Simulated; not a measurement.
# The substitutional impurity Ge_Sr in SrO (Fm-3m) at charge 0

Wanted: the geometry of Ge_Sr at charge 0 in SrO (Fm-3m), and the states that it brings. We take a cell of 54 host atoms with 1 Sr taken out and 1 Ge put in.

Main program and level: unnamed code; plane-wave PAW DFT, r2SCAN; relaxation and single points of a defect supercell.

### Step 1. Starting point

The cell holds 54 atoms: 26 Sr, 27 O and 1 Ge. Cell: a = 10.947 Å, b = 10.947 Å, c = 10.947 Å, α = 60.0°, β = 60.0°, γ = 60.0°. It derives from SrO (space group Fm-3m). Nearest the centre at fractional (0.500, 0.500, 0.500): Ge27 at 0.00 Å, O30 at 2.58 Å, O34 at 2.58 Å, O46 at 2.58 Å, O36 at 2.58 Å, O52 at 2.58 Å, O48 at 2.58 Å, Sr45 at 3.65 Å.

Known beforehand: the electronic dielectric constant, 3.86, and the static one, 21.43, computed on the host (DFPT, PBEsol, on the r2SCAN cell), and a cell off the functional's own equilibrium shifts the ionic part.

The cell's shortest repeat is 10.9 Å.

### Step 2. Geometry, r2SCAN

Random displacements of about 0.05 Å break the site symmetry at the start, so that the relaxation can reach a distorted minimum if there is one. Forces are taken at one point at (¼, ¼, ¼).

Input file q0.relax/input.yaml:

```yaml
crystal:
  lattice:
    - [0.0, 7.74040792, 7.74040792]
    - [7.74040792, 0.0, 7.74040792]
    - [7.74040792, 7.74040792, 0.0]
  atoms:
    - { symbol: Sr, position: [0.16666667, 0.16666667, 0.16666667] }
    - { symbol: O, position: [0.0, 0.0, 0.0] }
    - { symbol: Sr, position: [0.16666667, 0.16666667, 0.5] }
    - { symbol: O, position: [0.0, 0.0, 0.33333333] }
    - { symbol: Sr, position: [0.16666667, 0.16666667, 0.83333333] }
    - { symbol: O, position: [0.0, 0.0, 0.66666667] }
    - { symbol: Sr, position: [0.16666667, 0.5, 0.16666667] }
    - { symbol: O, position: [0.0, 0.33333333, 0.0] }
    - { symbol: Sr, position: [0.16666667, 0.5, 0.5] }
    - { symbol: O, position: [0.0, 0.33333333, 0.33333333] }
    - { symbol: Sr, position: [0.16666667, 0.5, 0.83333333] }
    - { symbol: O, position: [0.0, 0.33333333, 0.66666667] }
    - { symbol: Sr, position: [0.16666667, 0.83333333, 0.16666667] }
    - { symbol: O, position: [0.0, 0.66666667, 0.0] }
    - { symbol: Sr, position: [0.16666667, 0.83333333, 0.5] }
    - { symbol: O, position: [0.0, 0.66666667, 0.33333333] }
    - { symbol: Sr, position: [0.16666667, 0.83333333, 0.83333333] }
    - { symbol: O, position: [0.0, 0.66666667, 0.66666667] }
    - { symbol: Sr, position: [0.5, 0.16666667, 0.16666667] }
    - { symbol: O, position: [0.33333333, 0.0, 0.0] }
    - { symbol: Sr, position: [0.5, 0.16666667, 0.5] }
    - { symbol: O, position: [0.33333333, 0.0, 0.33333333] }
    - { symbol: Sr, position: [0.5, 0.16666667, 0.83333333] }
    - { symbol: O, position: [0.33333333, 0.0, 0.66666667] }
    - { symbol: Sr, position: [0.5, 0.5, 0.16666667] }
    - { symbol: O, position: [0.33333333, 0.33333333, 0.0] }
    - { symbol: Ge, position: [0.5, 0.5, 0.5] }
    - { symbol: O, position: [0.33333333, 0.33333333, 0.33333333] }
    - { symbol: Sr, position: [0.5, 0.5, 0.83333333] }
    - { symbol: O, position: [0.33333333, 0.33333333, 0.66666667] }
    - { symbol: Sr, position: [0.5, 0.83333333, 0.16666667] }
    - { symbol: O, position: [0.33333333, 0.66666667, 0.0] }
    - { symbol: Sr, position: [0.5, 0.83333333, 0.5] }
    - { symbol: O, position: [0.33333333, 0.66666667, 0.33333333] }
    - { symbol: Sr, position: [0.5, 0.83333333, 0.83333333] }
    - { symbol: O, position: [0.33333333, 0.66666667, 0.66666667] }
    - { symbol: Sr, position: [0.83333333, 0.16666667, 0.16666667] }
    - { symbol: O, position: [0.66666667, 0.0, 0.0] }
    - { symbol: Sr, position: [0.83333333, 0.16666667, 0.5] }
    - { symbol: O, position: [0.66666667, 0.0, 0.33333333] }
    - { symbol: Sr, position: [0.83333333, 0.16666667, 0.83333333] }
    - { symbol: O, position: [0.66666667, 0.0, 0.66666667] }
    - { symbol: Sr, position: [0.83333333, 0.5, 0.16666667] }
    - { symbol: O, position: [0.66666667, 0.33333333, 0.0] }
    - { symbol: Sr, position: [0.83333333, 0.5, 0.5] }
    - { symbol: O, position: [0.66666667, 0.33333333, 0.33333333] }
    - { symbol: Sr, position: [0.83333333, 0.5, 0.83333333] }
    - { symbol: O, position: [0.66666667, 0.33333333, 0.66666667] }
    - { symbol: Sr, position: [0.83333333, 0.83333333, 0.16666667] }
    - { symbol: O, position: [0.66666667, 0.66666667, 0.0] }
    - { symbol: Sr, position: [0.83333333, 0.83333333, 0.5] }
    - { symbol: O, position: [0.66666667, 0.66666667, 0.33333333] }
    - { symbol: Sr, position: [0.83333333, 0.83333333, 0.83333333] }
    - { symbol: O, position: [0.66666667, 0.66666667, 0.66666667] }
  host:
    repeats: [3, 3, 3]
    atoms:
      - { symbol: Sr, position: [0.5, 0.5, 0.5] }
      - { symbol: O, position: [0.0, 0.0, 0.0] }
basis:
  ecutwfc: 500
  xc_grid: 2
hamiltonian:
  xc: r2scan
  pseudopotentials: { kind: paw, paw: { folder: soft_1 } }
kpoints:
  mp_grid: { grid: [1, 1, 1], shift: [0.25, 0.25, 0.25] }
scf:
  occupations: { method: fixed }
  max_iter: 80
output:
  forces: true
  charged_corrections:
    epsilon: 3.86
    static_epsilon: 21.43
    defect_position: [0.5, 0.5, 0.5]
relax:
  f_tol: 0.02
  max_steps: 80
  random_displacement: { amplitude: 0.05, seed: 7074 }
checkpoint:
  write: "../q0.relax.run"
  compress: false
  write_wavefunctions: true
  write_every: 100000
```

On the command line:

```console
$ dft run input.yaml --threads 8 --pin off --max-ram 15073MiB --backend cpu --events-out ev --progress --plain --runs-dir out
```

Numbers of over 12 decimals in the logs are rounded to 6 here.

What it wrote:

```text
[... repeated set-up lines and file paths are left out, and long positions are rounded to six places ...]
Engine: dft, aarch64-unknown-linux-gnu
Pseudopotentials: kind: paw
Pseudopotential: Sr, paw, valence charge 10, recommended cutoff 500 eV (meta_gga), soft_1/Sr.paw
Pseudopotential: O, paw, valence charge 6, recommended cutoff 500 eV (meta_gga), soft_1/O.paw
Pseudopotential: Ge, paw, valence charge 14, recommended cutoff 500 eV (meta_gga), soft_1/Ge.paw
Functional definition: r2SCAN
  parameter k0 = 0.174
  parameter k1 = 0.065
  parameter a1 = 4.9479
  exchange = r2scan_x(k0 = k0, k1 = k1, a1 = a1)
  correlation = r2scan_c
Crystal: 54 atoms, lattice volume = 927.516 Å³
Basis set: ecut = 500 eV, 23505 PW (Γ), exchange–correlation on 160×160×160 points (8 copies of the dense FFT grid, shifted against one another)
Bands: 272, of which v1, the nominal top of the filled ones, is band 218 counted from 1 (217 counted from 0)
Symmetry: 1 space group operations
k-points: 1
Non-local potential: Sr, projectors of the file, l = 0: 3, l = 1: 2, l = 2: 2
Non-local potential: O, projectors of the file, l = 0: 2, l = 1: 2, l = 2: 1
Non-local potential: Ge, projectors of the file, l = 0: 2, l = 1: 2, l = 2: 3, l = 3: 1
PAW form: soft (Blöchl's): semilocal exchange-correlation on the pseudo side does not see the compensation charge
PAW frozen core: Sr, regenerated for the run's functional (the file was generated under x = pbe(κ = 0.804, μ = 0.219515), c = pbe(β = 0.066725))
PAW frozen core: O, regenerated for the run's functional (the file was generated under x = pbe(κ = 0.804, μ = 0.219515), c = pbe(β = 0.066725))
PAW frozen core: Ge, regenerated for the run's functional (the file was generated under x = pbe(κ = 0.804, μ = 0.219515), c = pbe(β = 0.066725))
PAW one-centre angular grid: Sr, 302 points (default); XC on 160 Gauss nodes
PAW one-centre angular grid: O, 302 points (default); XC on 160 Gauss nodes
PAW one-centre angular grid: Ge, 590 points (default); XC on 160 Gauss nodes
Initial density: superposition of atomic densities (chi_scale 0.1, normalization cell, long waves kept (reshape's long-wave potential 0.22 eV rms))
Initial wavefunctions: pseudopotential atomic-orbital guess
Functional: x = r2scan, c = r2scan; τ floored in thin density (d = 2e-4 eV/Å³)
SCF iter   1: F=—  HF=-112177.421161 eV  |F-HF|=—  |Δ(HF+E_count)|=         —  Δρ=7.45e-2  dr2=5.33e1  dr2_τ=1.96e0  ethr=3.10e-3  ⟨swp⟩=15.0  Hψ=1582  notcnv=0  defer=53
preconditioner: auto → Resta (q_TF=auto, 2.406 Å⁻¹)  ε∞=3.2  [insulator: Δε(μ)=1.130 eV  Ē_g=16.198 eV  n_scr=228 (ndim 8)  ℏωp=23.9 eV  f_vac=0.000  ε∞_Penn≈3.2]
SCF iter   2: F=—  HF=-112173.293364 eV  |F-HF|=—  |Δ(HF+E_count)|=    4.13e0  Δρ=3.13e-2  dr2=1.27e1  dr2_τ=1.42e0  ethr=3.10e-3  ⟨swp⟩=4.0  Hψ=542  notcnv=0  defer=50
SCF iter   3: F=—  HF=-112172.496851 eV  |F-HF|=—  |Δ(HF+E_count)|=   7.97e-1  Δρ=1.60e-2  dr2=2.66e0  dr2_τ=1.82e-1  ethr=2.92e-3  ⟨swp⟩=2.0  Hψ=370  notcnv=0  defer=51
SCF iter   4: F=—  HF=-112173.104307 eV  |F-HF|=—  |Δ(HF+E_count)|=   6.07e-1  Δρ=7.94e-3  dr2=6.91e-1  dr2_τ=3.37e-2  ethr=6.11e-4  ⟨swp⟩=4.0  Hψ=798  notcnv=0  defer=51
SCF iter   5: F=—  HF=-112173.127981 eV  |F-HF|=—  |Δ(HF+E_count)|=   2.37e-2  Δρ=3.40e-3  dr2=1.15e-1  dr2_τ=1.12e-2  ethr=1.59e-4  ⟨swp⟩=5.0  Hψ=450  notcnv=0  defer=52
SCF iter   6: F=—  HF=-112173.114419 eV  |F-HF|=—  |Δ(HF+E_count)|=   1.36e-2  Δρ=6.08e-4  dr2=3.86e-3  dr2_τ=2.02e-4  ethr=2.64e-5  ⟨swp⟩=4.0  Hψ=507  notcnv=0  defer=54
SCF iter   7: F=—  HF=-112173.117447 eV  |F-HF|=—  |Δ(HF+E_count)|=   3.03e-3  Δρ=3.22e-4  dr2=8.10e-4  dr2_τ=8.23e-5  ethr=8.84e-7  ⟨swp⟩=3.0  Hψ=487  notcnv=0  defer=52
SCF iter   8: F=—  HF=-112173.117343 eV  |F-HF|=—  |Δ(HF+E_count)|=   1.04e-4  Δρ=1.28e-4  dr2=1.39e-4  dr2_τ=1.48e-5  ethr=1.86e-7  ⟨swp⟩=2.0  Hψ=419  notcnv=0  defer=52
SCF iter   9: F=-112173.117334 eV  HF=-112173.117336 eV  |F-HF|=2.38e-6  |Δ(HF+E_count)|=   6.57e-6  Δρ=3.43e-5  dr2=9.63e-6  dr2_τ=9.96e-7  ethr=2.29e-9  ⟨swp⟩=4.0  Hψ=1208  notcnv=0
SCF 1 converged in 9 iterations: F = -112173.117334 eV  dr2 = 9.63e-6
  greatest PAW one-centre occupation: 0.998 electrons in one spin orbital (limit 2), on the Ge atom at site 26 (counted from 0), in its partial waves of l = 2
relax step   1: F+E_penalty+E_count = -112173.11733410 eV  Δ(F+E_penalty+E_count) = +0.000e0 eV  max|allowed force component| = 5.822e-1 eV/Å  Δτ_max = 0.0000 Å  (9 SCF iters, dr2 threshold 1.00e-5 eV, accepted)
[... the SCF cycles and remarks between the steps are left out from here to the last step ...]
relax step   2: F+E_penalty+E_count = -112172.33289049 eV  Δ(F+E_penalty+E_count) = +7.844e-1 eV  max|allowed force component| = 1.433e0 eV/Å  Δτ_max = 0.1936 Å  (7 SCF iters, dr2 threshold 2.12e-5 eV, rejected (line search))
relax step   3: F+E_penalty+E_count = -112173.54798966 eV  Δ(F+E_penalty+E_count) = -4.307e-1 eV  max|allowed force component| = 2.174e-1 eV/Å  Δτ_max = 0.0868 Å  (10 SCF iters, accepted)
relax step   4: F+E_penalty+E_count = -112173.60630999 eV  Δ(F+E_penalty+E_count) = -5.832e-2 eV  max|allowed force component| = 3.162e-1 eV/Å  Δτ_max = 0.0541 Å  (7 SCF iters, dr2 threshold 2.95e-6 eV, accepted)
relax step   5: F+E_penalty+E_count = -112173.68227480 eV  Δ(F+E_penalty+E_count) = -7.596e-2 eV  max|allowed force component| = 4.361e-1 eV/Å  Δτ_max = 0.0723 Å  (7 SCF iters, dr2 threshold 1.39e-5 eV, accepted)
relax step   6: F+E_penalty+E_count = -112174.01284606 eV  Δ(F+E_penalty+E_count) = -3.306e-1 eV  max|allowed force component| = 4.422e-1 eV/Å  Δτ_max = 0.1951 Å  (7 SCF iters, dr2 threshold 1.00e-4 eV, accepted)
relax step   7: F+E_penalty+E_count = -112173.92029644 eV  Δ(F+E_penalty+E_count) = +9.255e-2 eV  max|allowed force component| = 2.310e0 eV/Å  Δτ_max = 0.1951 Å  (7 SCF iters, dr2 threshold 1.00e-4 eV, rejected (line search))
relax step   8: F+E_penalty+E_count = -112174.15576128 eV  Δ(F+E_penalty+E_count) = -1.429e-1 eV  max|allowed force component| = 3.363e-1 eV/Å  Δτ_max = 0.0975 Å  (9 SCF iters, accepted)
relax step   9: F+E_penalty+E_count = -112174.23715056 eV  Δ(F+E_penalty+E_count) = -8.139e-2 eV  max|allowed force component| = 1.513e-1 eV/Å  Δτ_max = 0.1000 Å  (6 SCF iters, dr2 threshold 6.54e-5 eV, accepted)
relax step  10: F+E_penalty+E_count = -112174.27459277 eV  Δ(F+E_penalty+E_count) = -3.744e-2 eV  max|allowed force component| = 3.688e-2 eV/Å  Δτ_max = 0.1474 Å  (7 SCF iters, dr2 threshold 4.63e-6 eV, accepted)
SCF iter   1: F=—  HF=-112174.272095 eV  |F-HF|=—  |Δ(HF+E_count)|=         —  Δρ=5.76e-4  dr2=1.98e-3  dr2_τ=2.45e-2  ethr=9.51e-6  ⟨swp⟩=6.0  Hψ=569  notcnv=0  defer=51
SCF iter   2: F=—  HF=-112174.274219 eV  |F-HF|=—  |Δ(HF+E_count)|=   2.12e-3  Δρ=2.70e-4  dr2=4.31e-4  dr2_τ=4.10e-5  ethr=4.55e-7  ⟨swp⟩=2.0  Hψ=512  notcnv=0  defer=51
SCF iter   3: F=—  HF=-112174.274202 eV  |F-HF|=—  |Δ(HF+E_count)|=   1.72e-5  Δρ=1.26e-4  dr2=1.29e-4  dr2_τ=1.73e-5  ethr=9.88e-8  ⟨swp⟩=2.0  Hψ=417  notcnv=0  defer=51
SCF iter   4: F=—  HF=-112174.274193 eV  |F-HF|=—  |Δ(HF+E_count)|=   9.25e-6  Δρ=3.55e-5  dr2=9.77e-6  dr2_τ=1.33e-6  ethr=2.95e-8  ⟨swp⟩=3.0  Hψ=413  notcnv=0  defer=51
SCF iter   5: F=—  HF=-112174.275915 eV  |F-HF|=—  |Δ(HF+E_count)|=   1.72e-3  Δρ=1.05e-5  dr2=9.48e-7  dr2_τ=9.46e-8  ethr=2.24e-9  ⟨swp⟩=2.0  Hψ=412  notcnv=0  defer=47
SCF iter   6: F=—  HF=-112174.275915 eV  |F-HF|=—  |Δ(HF+E_count)|=   5.33e-7  Δρ=4.89e-6  dr2=1.69e-7  dr2_τ=1.96e-8  ethr=2.17e-10  ⟨swp⟩=2.0  Hψ=443  notcnv=0  defer=47
SCF iter   7: F=-112174.275915 eV  HF=-112174.275915 eV  |F-HF|=7.14e-9  |Δ(HF+E_count)|=   6.84e-9  Δρ=1.98e-6  dr2=2.50e-8  dr2_τ=3.25e-9  ethr=2.29e-11  ⟨swp⟩=5.0  Hψ=976  notcnv=0
SCF 11 converged in 7 iterations: F = -112174.275915 eV  dr2 = 2.50e-8
relax step  11: F+E_penalty+E_count = -112174.27591538 eV  Δ(F+E_penalty+E_count) = -1.323e-3 eV  max|allowed force component| = 1.331e-2 eV/Å  Δτ_max = 0.0109 Å  (7 SCF iters, accepted)
NSCF: frozen V_eff on 1 k-points
the band table was solved once a step of the walk had ended and its energy, with any forces and stress, was formed, with the checks that follow a solve (1414 applications of the Hamiltonian). They found nothing against the state; [...]
iter 1 solved again at ethr=5.75e-12 eV; its pass at ethr=3.10e-3 eV (dr2=2.51e-8 eV) is discarded
SCF iter   1: F=—  HF=-112174.275915 eV  |F-HF|=—  |Δ(HF+E_count)|=         —  Δρ=1.98e-6  dr2=2.50e-8  dr2_τ=3.25e-9  ethr=5.75e-12  ⟨swp⟩=3.0  Hψ=957  notcnv=0
SCF iter   2: F=-112174.275915 eV  HF=-112174.275915 eV  |F-HF|=1.63e-9  |Δ(HF+E_count)|=   1.60e-9  Δρ=8.90e-7  dr2=4.83e-9  dr2_τ=9.09e-10  ethr=5.74e-12  ⟨swp⟩=4.0  Hψ=761  notcnv=0
SCF 12 converged in 2 iterations: F = -112174.275915 eV  dr2 = 4.83e-9
NSCF: frozen V_eff on 1 k-points
the band table was solved once a step of the walk had ended and its energy, with any forces and stress, was formed, with the checks that follow a solve (964 applications of the Hamiltonian). They found nothing against the state; [...]
SCF converged after 2 iterations
Free energy (F): -112174.275915 eV
Harris-Foulkes:  -112174.275915 eV  (|F-HF|=1.63e-9)
Internal energy: -112174.275915 eV  (E = F + TS)
E sigma→0 (E₀):  -112174.275915 eV
Fermi energy:    8.636117 eV
--- Per-component energies (eV) ---
  E_band       = -2038.981725
  E_kinetic    = 10804.722766
  E_local      = -26018.805669  (includes V_loc(G=0)·N_el)
  E_nonlocal   = 7657.238831
  E_hartree    = 7532.979890
  E_xc         = -6326.891124
  E_vxc        = -7342.235980  (∫ρ·V_xc dr)
  E_paw        = -76969.587527  (= ΣΔE_a)
  E_vpaw       = -2627.788287  (= ΣTr[D̂ρ^β])
  E_aug_tail   = 0.007241  (compensation charges beyond the density's cutoff)
  E_vtau       = 421.918355  (kinetic-family band-sum trace: ∫τ·v_τ [+ j·A + Jᵃ·Aᵃ] dr)
  E_ewald      = -28848.195212
  E_core_change = -5.745112  (= ΣΔE_core)
  E_smearing   = -0.000000  (= −TS)
  E_closure    = 0.000000  (closes the sum)
  Σ components = -112174.275915   (vs F -112174.275915, Δ=0.00e0)
--- Forces (eV/Å), atoms counted from 1 ---
  atom   1  Sr    -0.00271874     0.00031266    -0.00011741
  atom   2  O      0.00152206    -0.00185850    -0.00160298
  [... 6 atoms left out ...]
  atom   9  Sr    -0.00007121     0.00004367    -0.00028312
  [... 1 atom left out ...]
  atom  11  Sr     0.00000873     0.00019618    -0.00162129
  [... 3 atoms left out ...]
  atom  15  Sr     0.00020755    -0.00276908    -0.00011138
  [... 11 atoms left out ...]
  atom  27  Ge     0.00634987    -0.00306833    -0.00151736
  [... 2 atoms left out ...]
  atom  30  O     -0.00477706     0.00480206    -0.00090544
  [... 3 atoms left out ...]
  atom  34  O     -0.00579896    -0.00023185     0.00501656
  [... 1 atom left out ...]
  atom  36  O     -0.00053896     0.00527892     0.00501052
  [... 9 atoms left out ...]
  atom  46  O      0.00122077    -0.00966051    -0.00809169
  [... 1 atom left out ...]
  atom  48  O      0.00886308     0.00003108    -0.01095571
  [... 3 atoms left out ...]
  atom  52  O      0.00685210    -0.01032964     0.00028151
  [... 2 atoms left out ...]
  max |Σ_I F_I| component: 9.95e-3 eV/Å
--- Band table (eV) ---
  k-point 0: bands = ["-26.1289", "-26.0907", "-26.0891", "-25.9871", [... 264 left out ...] "15.3974", "15.4748", "15.5154", "15.6064"]
--- Relaxed structure (11 steps of the walk, 9 accepted, 0 SCFs on fresh bases) ---
  F+E_penalty+E_count = -112174.27591538 eV   max|allowed force component| = 1.331e-2 eV/Å
  atoms:
    - { symbol: Sr, position: [0.169240, 0.165362, 0.164464] }
    - { symbol: O, position: [-0.018055, 0.006309, 0.005373] }
    [... 6 atoms left out ...]
    - { symbol: Sr, position: [0.178087, 0.499927, 0.499024] }
    [... 1 atom left out ...]
    - { symbol: Sr, position: [0.177914, 0.499905, 0.822298] }
    [... 3 atoms left out ...]
    - { symbol: Sr, position: [0.177932, 0.823168, 0.499029] }
    [... 11 atoms left out ...]
    - { symbol: Ge, position: [0.555427, 0.481721, 0.480843] }
    [... 2 atoms left out ...]
    - { symbol: O, position: [0.316576, 0.314595, 0.684167] }
    [... 3 atoms left out ...]
    - { symbol: O, position: [0.316562, 0.685078, 0.313700] }
    [... 1 atom left out ...]
    - { symbol: O, position: [0.316324, 0.684880, 0.683955] }
    [... 9 atoms left out ...]
    - { symbol: O, position: [0.662569, 0.352176, 0.351288] }
    [... 1 atom left out ...]
    - { symbol: O, position: [0.662253, 0.352093, 0.633147] }
    [... 3 atoms left out ...]
    - { symbol: O, position: [0.662209, 0.634095, 0.351192] }
    [... 2 atoms left out ...]
```

The job ended after 1.8 min (8 threads of Arm Neoverse V2, shared host; peak memory 2.4 GiB).

The steps of the relaxation:

```csv
step,energy less that of the first step (eV),largest force component (eV/Å)
1,0.0000,0.5822
2,0.7844,1.4327
3,-0.4307,0.2174
4,-0.4890,0.3162
5,-0.5649,0.4361
6,-0.8955,0.4422
7,-0.8030,2.3096
8,-1.0384,0.3363
9,-1.1198,0.1513
10,-1.1573,0.0369
11,-1.1586,0.0133
```

Relaxation steps 2, 7 were tried and not accepted.

The atoms that moved most (Å, from the sites as typed, ahead of the random displacement, the mean shift of all atoms taken out):

```csv
atom,dx,dy,dz,length
Ge27,-0.288,0.286,0.286,0.497
O48,-0.113,-0.288,0.110,0.328
O52,-0.113,0.109,-0.288,0.328
O46,0.286,0.113,0.113,0.328
O30,-0.008,0.011,-0.276,0.277
O34,-0.008,-0.276,0.011,0.276
O36,0.276,0.008,0.008,0.276
O2,0.092,-0.092,-0.092,0.160
```

The largest force component ends at 0.0133 eV/Å, within the tolerance of 0.02 eV/Å. The energy fell by 1.16 eV, counted from the randomly displaced start.

Neighbours of Ge27 at the end:

```csv
atom,distance (Å)
O46,2.020
O48,2.021
O52,2.021
O30,3.167
O34,3.167
O36,3.169
Sr39,3.340
Sr43,3.340
Sr45,3.342
```

Among the atoms that came to bonding distance: O46–Ge27 2.02 Å (from 2.58); O48–Ge27 2.02 Å (from 2.58); O52–Ge27 2.02 Å (from 2.58).

(Part 1 of 2 ends here.)

[Logs are printed without paths, hosts, clocks, repeated set-up lines and the standing remarks that a program may print on its own settings, such as how far it seeks lower states.]

[Hosts, paths, dates, database ids (printed as entryN), source tags and the programs' standing remarks are cut or masked in the printed files.]

[A defect's name tells the site on which it was built; relaxed atoms can leave that site.]

[For some hosts the program warned that the k-mesh of the response run may be too coarse for force constants and the static dielectric constant; such warnings are not shown here.]
